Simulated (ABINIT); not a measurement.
## Quasiparticle gap of AgBr (Fm-3m) in ABINIT

Aim: the G0W0 gap of AgBr (Fm-3m) on LDA, step by step.

Main program and level: ABINIT 10.8.3; LDA and many-body steps on it, plane waves.

Report form: the programs' logs are mostly left out.

The database entry behind the starting cell differs from later determinations by our own check (about 0.6 % short of the room-temperature cell), so it need not match the best structure at ambient conditions.

### Step 1. The structure

Symmetry: Fm-3m, No. 225, cubic system. Conventional cell: a = 5.740 Å, b = 5.740 Å, c = 5.740 Å, α = 90.00°, β = 90.00°, γ = 90.00°. Ag has 6 Br at 2.87 Å nearest. Nearest to Br lie 6 Ag at 2.87 Å. Farther neighbours and most contacts between anions are not listed.

The cell and positions come from the Crystallography Open Database and are kept as given unless a step says otherwise.

### Step 2. Ground state

This step: ABINIT 10.8.3; DFT, LDA, plane waves, norm-conserving pseudopotentials.

The ground-state density comes first.

File run.abi:

```
acell 3*1.0 Angstrom
rprim 
  -0.000000000000 2.870150000000 2.870150000000
  2.870150000000 0.000000000000 2.870150000000
  2.870150000000 2.870150000000 0.000000000000
ntypat 2
znucl 47 35
natom 2
typat 1 2
xred 
  0.000000000000 0.000000000000 0.000000000000
  0.500000000000 0.500000000000 0.500000000000
pp_dirpath "pseudos"
pseudos "Ag.upf, Br.upf"
ecut 39
ngkpt 6 6 6
nshiftk 1
shiftk 0 0 0
kptopt 1
chksymbreak 0
nband 18
occopt 1
tolvrs 1e-10
nstep 60
prtwf 0
optforces 0
optstress 0
indata_prefix "in"
outdata_prefix "out"
tmpdata_prefix "tmp"
```

Started as:

```
OMP_NUM_THREADS=1 mpirun -n 4 abinit run.abi > log
```

Elapsed: 10 s, on 4 MPI ranks of Intel Xeon Platinum 8488C (Sapphire Rapids), shared host; peak memory 0.36 GiB.

This step gave:

```
total energy               : -4647.2891 eV
gap                        : 0.3742 eV
k of the valence top       : 0.5, 0, 0
k of the conduction bottom : 0, 0, 0
least direct gap           : 2.306 eV
```

The gap is indirect, with the least direct gap 1.93 eV higher.

### Step 3. Bands along the symmetry lines

Levels along a band path, at the cheap level, show where the edges lie and whether the meshes to come will hold them.

File run.abi:

```
acell 3*1.0 Angstrom
rprim 
  -0.000000000000 2.870150000000 2.870150000000
  2.870150000000 0.000000000000 2.870150000000
  2.870150000000 2.870150000000 0.000000000000
ntypat 2
znucl 47 35
natom 2
typat 1 2
xred 
  0.000000000000 0.000000000000 0.000000000000
  0.500000000000 0.500000000000 0.500000000000
pp_dirpath "pseudos"
pseudos "Ag.upf, Br.upf"
ecut 39
iscf -2
irdden 1
kptopt 0
nkpt 50
kpt 
  0.00000000 0.00000000 0.00000000
  0.06250000 0.00000000 0.06250000
  0.12500000 0.00000000 0.12500000
  0.18750000 0.00000000 0.18750000
  0.25000000 0.00000000 0.25000000
  0.31250000 0.00000000 0.31250000
  0.37500000 0.00000000 0.37500000
  0.43750000 0.00000000 0.43750000
  0.50000000 0.00000000 0.50000000
  0.51562500 0.03125000 0.51562500
  0.53125000 0.06250000 0.53125000
  0.54687500 0.09375000 0.54687500
  0.56250000 0.12500000 0.56250000
  0.57812500 0.15625000 0.57812500
  0.59375000 0.18750000 0.59375000
  0.60937500 0.21875000 0.60937500
  0.62500000 0.25000000 0.62500000
  0.37500000 0.37500000 0.75000000
  0.32812500 0.32812500 0.65625000
  0.28125000 0.28125000 0.56250000
  0.23437500 0.23437500 0.46875000
  0.18750000 0.18750000 0.37500000
  0.14062500 0.14062500 0.28125000
  0.09375000 0.09375000 0.18750000
  0.04687500 0.04687500 0.09375000
  0.00000000 0.00000000 0.00000000
  0.06250000 0.06250000 0.06250000
  0.12500000 0.12500000 0.12500000
  0.18750000 0.18750000 0.18750000
  0.25000000 0.25000000 0.25000000
  0.31250000 0.31250000 0.31250000
  0.37500000 0.37500000 0.37500000
  0.43750000 0.43750000 0.43750000
  0.50000000 0.50000000 0.50000000
  0.50000000 0.46875000 0.53125000
  0.50000000 0.43750000 0.56250000
  0.50000000 0.40625000 0.59375000
  0.50000000 0.37500000 0.62500000
  0.50000000 0.34375000 0.65625000
  0.50000000 0.31250000 0.68750000
  0.50000000 0.28125000 0.71875000
  0.50000000 0.25000000 0.75000000
  0.50000000 0.21875000 0.71875000
  0.50000000 0.18750000 0.68750000
  0.50000000 0.15625000 0.65625000
  0.50000000 0.12500000 0.62500000
  0.50000000 0.09375000 0.59375000
  0.50000000 0.06250000 0.56250000
  0.50000000 0.03125000 0.53125000
  0.50000000 0.00000000 0.50000000
istwfk *1
nband 20
nbdbuf 2
tolwfr 1e-08
nstep 40
prtwf 0
prtvol 0
indata_prefix "in"
outdata_prefix "out"
tmpdata_prefix "tmp"
```

It took 16 s on 4 MPI ranks; peak memory 0.35 GiB; 61 s of CPU time.

Numbers from this step:

```yaml
gap: 0.3742 eV
k_of_the_valence_top: 0.5, 0.5, 0.5
k_of_the_conduction_bottom: 0, 0, 0
least_direct_gap: 2.306 eV
```

The gap is 0.374 eV, as in the run before at this level.

Electronic bands along the path, in eV, zero at the top of the highest filled band:

```csv
point,band 10,band 11,band 12,band 13,band 14,band 15,band 16,band 17
Γ,-2.86,-1.93,-1.93,-1.93,0.37,9.86,9.86,9.86
halfway,-2.77,-1.88,-1.88,-1.73,3.08,6.47,7.70,9.33
X,-2.69,-2.43,-2.43,-2.34,1.34,6.94,8.84,10.80
halfway,-2.45,-2.39,-2.19,-2.03,1.77,6.93,8.59,10.18
U,-2.48,-2.26,-2.08,-1.23,2.74,6.67,8.05,8.99
jump to K,-2.48,-2.26,-2.08,-1.23,2.74,6.67,8.05,8.99
halfway,-2.61,-2.12,-1.81,-0.21,3.57,6.28,7.32,7.63
Γ,-2.86,-1.93,-1.93,-1.93,0.37,9.86,9.86,9.86
halfway,-2.70,-2.37,-0.78,-0.78,2.64,6.97,8.07,8.07
L,-2.54,-2.20,0.00,0.00,3.50,6.37,6.59,6.59
halfway,-2.53,-2.25,-1.24,-0.64,4.30,5.04,7.65,7.75
W,-2.43,-2.33,-2.33,-1.60,3.60,6.92,7.51,7.51
halfway,-2.44,-2.43,-2.38,-1.83,2.23,7.02,8.37,8.89
X,-2.69,-2.43,-2.43,-2.34,1.34,6.94,8.84,10.80
```

### Step 4. Empty states on the mesh, 4×4×4 mesh, 162 bands

The sums over transitions need many empty states on a uniform mesh; this step solves for them.

File run.abi:

```
acell 3*1.0 Angstrom
rprim 
  -0.000000000000 2.870150000000 2.870150000000
  2.870150000000 0.000000000000 2.870150000000
  2.870150000000 2.870150000000 0.000000000000
ntypat 2
znucl 47 35
natom 2
typat 1 2
xred 
  0.000000000000 0.000000000000 0.000000000000
  0.500000000000 0.500000000000 0.500000000000
pp_dirpath "pseudos"
pseudos "Ag.upf, Br.upf"
ecut 39
ngkpt 4 4 4
nshiftk 1
shiftk 0 0 0
kptopt 1
chksymbreak 0
irdden 1
istwfk *1
nband 162
prtvol 0
optdriver 6
gwr_task "HDIAGO"
paral_kgb 0
occopt 1
indata_prefix "in"
outdata_prefix "out"
tmpdata_prefix "tmp"
```

Run time: 78 s. Hardware: 4 MPI ranks; peak memory 3.2 GiB.

This step gave:

- gap: 0.3744 eV
- k of the valence top: 0.5, 0, 0
- k of the conduction bottom: 0, 0, 0
- least direct gap: 2.306 eV
- k points computed: 8
- lowest point of the top converged band, above the valence top: 110.2391 eV

On this mesh the gap is 0.374 eV.

### Step 5. Screening, 4×4×4 mesh, 154 bands, screening to 217.7 eV

The RPA dielectric matrix is built and inverted for each q.

This step: RPA screening on LDA, plane waves, norm-conserving pseudopotentials.

run.abi: that of step 4 with these lines changed.

```diff
@@ -20,10 +20,11 @@
 chksymbreak 0
-irdden 1
 istwfk *1
-nband 162
-prtvol 0
-optdriver 6
-gwr_task "HDIAGO"
-paral_kgb 0
 occopt 1
+irdwfk 1
+optdriver 3
+nband 154
+ecuteps 8
+inclvkb 2
+awtr 1
+symchi 1
 indata_prefix "in"
```

It took 73 s on 4 MPI ranks; peak memory 1.3 GiB; 4.8 min of CPU time.

This step gave:

| Item | Value |
| --- | --- |
| ε∞ with local fields, on this mesh, along the program's q direction | 7.739 |
| the same without local fields | 8.317 |
| plasma frequency | 27.53 eV |
| plane waves in the screening matrix | 331 |

Local fields lower ε∞ by 7 %. On a Γ-centred mesh this coarse the value itself is usually too large, while a short band sum pulls it down.

### Step 6. Self-energy, 4×4×4 mesh, 154 bands, screening to 217.7 eV

The self-energy is evaluated for the states that the input lists, and the levels follow from it, in one-shot runs by the linearised quasiparticle equation.

This step: G0W0 on LDA, plane waves, norm-conserving pseudopotentials.

run.abi: that of step 5 with these lines changed.

```diff
@@ -23,8 +23,17 @@
 irdwfk 1
-optdriver 3
+optdriver 4
 nband 154
+gwcalctyp 0
+ecutsigx 39
+symsigma 1
+nkptgw 2
+kptgw 
+  0.5000000000 0.0000000000 0.0000000000
+  0.0000000000 0.0000000000 0.0000000000
+bdgw 
+  12 15
+  11 17
 ecuteps 8
-inclvkb 2
-awtr 1
-symchi 1
+irdscr 1
+ppmodel 1
 indata_prefix "in"
```

The job ended after 29 s (4 MPI ranks; peak memory 1.3 GiB; 1.9 min of CPU time).

Numbers from this step:

```yaml
g0w0_gap_on_the_points_computed: 1.744 eV
starting_gap_on_the_mesh: 0.3744 eV
k_of_the_valence_top: 0.5, 0, 0
k_of_the_conduction_bottom: 0, 0, 0
z_at_the_valence_top: 0.794
z_at_the_conduction_bottom: 0.822
least_direct_g0w0_gap_on_the_computed_points: 3.806 eV
```

The gap on the mesh goes from 0.37 eV to 1.74 eV, a correction of +1.37 eV.

Limits: finite bands, cutoff and mesh; d shell near the gap, gap tends to lie low; no spin-orbit coupling; coarse k mesh. v1 is the top filled band, c1 the lowest empty one. Levels before and after the correction, in eV, zero at the valence-band top of each column:

```csv
,conduction bottom,valence top
Kohn-Sham,0.37,0.00
G0W0,1.74,0.00
```

```csv
,level,energy (eV)
Kohn-Sham,(0.5 0 0) v2-v1,0.000
Kohn-Sham,(0.5 0 0) c1,3.498
Kohn-Sham,(0.5 0 0) c2,6.370
Kohn-Sham,Γ v3-v1,-1.931
Kohn-Sham,Γ c1,0.374
Kohn-Sham,Γ c2-c4,9.855
G0W0,(0.5 0 0) v2-v1,0.000
G0W0,(0.5 0 0) c1,4.736
G0W0,(0.5 0 0) c2,8.007
G0W0,Γ v3-v1,-2.062
G0W0,Γ c1,1.744
G0W0,Γ c2-c4,11.223
```

### Step 7. Where the time went

Times are wall times on 4 MPI ranks of Intel Xeon Platinum 8488C (Sapphire Rapids), shared host, good to a factor of about two.

```csv
step,time,share,memory (GiB)
ground state,10 s,5 %,0.36
bands along the symmetry lines,16 s,8 %,0.35
empty states on the mesh,78 s,38 %,3.2
screening,73 s,35 %,1.3
self-energy,29 s,14 %,1.3
```

### Step 8. Results

* LDA gap: 0.37 eV, indirect
* G0W0 gap on the mesh: 1.74 eV
* GW settings: 4×4×4 mesh, 154 bands, screening to 217.7 eV, Godby-Needs plasmon pole
* known limits: not at the basis limit; d shell near the gap, gap tends to lie low; no spin-orbit coupling; coarse k mesh

In words: G0W0 moves the gap on the mesh from 0.37 eV to 1.74 eV (+1.37 eV), with Z of 0.79 and 0.82 at the edges. Local fields lower the RPA ε∞ on this mesh from 8.32 to 7.74; a Γ-centred mesh this coarse tends to raise both, most where the direct gap is narrow, while a short band sum lowers them. Only 2 of the mesh's irreducible points were corrected, so a valley elsewhere could overtake. Bands and cutoff are finite, so the gap is not at the basis limit. The miss can reach some tenths of an eV and take either sign; the mesh is an error of its own. In the G0W0 run levels were corrected at 2 k points alone, so a gap called «on the mesh» is the least over those, and an edge elsewhere would be missed. The 4×4×4 mesh is coarse for this cell, which bears on the long-range parts of exchange and screening. A d shell, filled or nearly so, lies near the gap. One-shot GW converges very slowly in bands there, not always from below, and on a semilocal start the gap tends to come out low; starts rich in exact exchange can overshoot instead. The many-body steps are scalar-relativistic: spin-orbit coupling is not in them.

[Paths, hosts, dates, memory and timing lines, banners, echoed tables and standing remarks are left out of the program output.]

[Logs are printed without paths, hosts, clocks, repeated set-up lines and the standing remarks that a program may print on its own settings, such as how far it seeks lower states.]

[Runs of the session that timed out or met a known fault of the program may be left out.]

[Hosts, paths, dates, database ids (printed as entryN), source tags and the programs' standing remarks are cut or masked in the printed files.]

[G0W0 gaps are taken among the corrected bands and points alone; a level outside them can change the order at an edge.]

[Where the unnamed code stands beside ABINIT at settings called matched, ABINIT's density can come from a denser mesh and the files from another edition; pairs whose starting gaps differed by over 0.03 eV were left out, so agreement reads better than it is.]
